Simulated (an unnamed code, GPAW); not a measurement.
In2SeS sheet (P3m1):

```
In Se S
1.0
     4.00321    0.00000    0.00000
    -2.00161    3.46688    0.00000
     0.00000    0.00000   21.30730
In Se S
2 1 1
Direct
  0.00000 0.00000 0.57074
  0.00000 0.00000 0.43810
  0.33333 0.66667 0.37626
  0.33333 0.66667 0.62374
```

Question: How large are the leading components of χ(2) far below the gap, by density functional theory with PBE, without spin-orbit coupling?

Answer: By program:

```tsv
component	GPAW, PBE, without local fields, mesh 18×18×1 (nm·pm/V)	unnamed code, PBE, with local fields (nm·pm/V)
xxy	88.6	74.3
xxz	7.6	-
yyy	-	74.3
zxx	23.4	-
zzz	14.7	-
```

Sizes are given without sign; a dash marks a component that a run didn't give. The space group P3m1 has no centre of inversion. Far below the gap xxz and zxx should agree (Kleinman symmetry); where they don't, the sum isn't converged. The columns differ in physics, since local fields as a rule lower χ(2), and sums over mesh points converge slowly, so differences of tens of per cent are common.

Cells made by substitution are models, which may or may not match a known phase.

Wall times in the study that this comes from, which may hold more runs than are used here (PBE, In2SeS, 4 atoms), on shared hosts:

| program | run | k-mesh | cutoff | hardware | wall time |
| --- | --- | --- | --- | --- | --- |
| unnamed code | cell relaxation | 7×7×1 | 420 eV | 1 thread of Arm Neoverse V1 | 62 s |
| unnamed code | cell relaxation | 8×8×1 | 420 eV | 4 threads of Intel Xeon Platinum 8488C (Sapphire Rapids) | 19 s |
| unnamed code | SCF and bands | 8×8×1 | 420 eV | 4 threads of Intel Xeon Platinum 8488C (Sapphire Rapids) | 12 s |
| unnamed code | dielectric response | 8×8×1 | 420 eV | 4 threads of Intel Xeon Platinum 8488C (Sapphire Rapids) | 19 min |

Each time is that of one step. Some steps read the files of earlier runs, which need not all be listed here.

[Logs are printed without paths, hosts, clocks, repeated set-up lines and the standing remarks that a program may print on its own settings, such as how far it seeks lower states.]
